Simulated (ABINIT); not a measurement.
Planning a run of ABINIT 10.8.3 on SnS2 (Berndtite-2T). The input:

```
acell 3*1.0 Angstrom
rprim 
  3.639000000016 -0.000000000004 0.000000000000
  -1.819500000005 3.151466444388 0.000000000000
  0.000000000000 0.000000000000 5.868000000000
ntypat 2
znucl 50 16
natom 3
typat 1 2 2
xred 
  0.000000000000 0.000000000000 0.000000000000
  0.333333333333 0.666666666667 0.250000000000
  0.666666666667 0.333333333333 0.750000000000
pp_dirpath "pseudos"
pseudos "Sn.upf, S.upf"
ecut 38
nspinor 2
ngkpt 3 3 2
nshiftk 1
shiftk 0 0 0
kptopt 1
chksymbreak 0
istwfk *1
occopt 1
irdwfk 1
optdriver 3
nband 220
ecuteps 4.9
inclvkb 0
awtr 1
symchi 1
indata_prefix "in"
outdata_prefix "out"
tmpdata_prefix "tmp"
```

The database entry behind the starting cell differs from later determinations by our own check (c about 0.5 % short), so it need not match the best structure at ambient conditions.

```sh
OMP_NUM_THREADS=1 mpirun -n 4 abinit run.abi > log
```

Question: Estimate wall time and host memory on 4 MPI ranks of Arm Neoverse V2, shared host.

It took 1.9 min; on shared hardware allow 57 s to 3.8 min. Peak host memory was 2.1 GiB.

[Paths, hosts, dates, memory and timing lines, banners, echoed tables and standing remarks are left out of the program output.]

[Logs are printed without paths, hosts, clocks, repeated set-up lines and the standing remarks that a program may print on its own settings, such as how far it seeks lower states.]

[Runs of the session that timed out or met a known fault of the program may be left out.]

[Hosts, paths, dates, database ids (printed as entryN), source tags and the programs' standing remarks are cut or masked in the printed files.]

[G0W0 gaps are taken among the corrected bands and points alone; a level outside them can change the order at an edge.]

[Where the unnamed code stands beside ABINIT at settings called matched, ABINIT's density can come from a denser mesh and the files from another edition; pairs whose starting gaps differed by over 0.03 eV were left out, so agreement reads better than it is.]
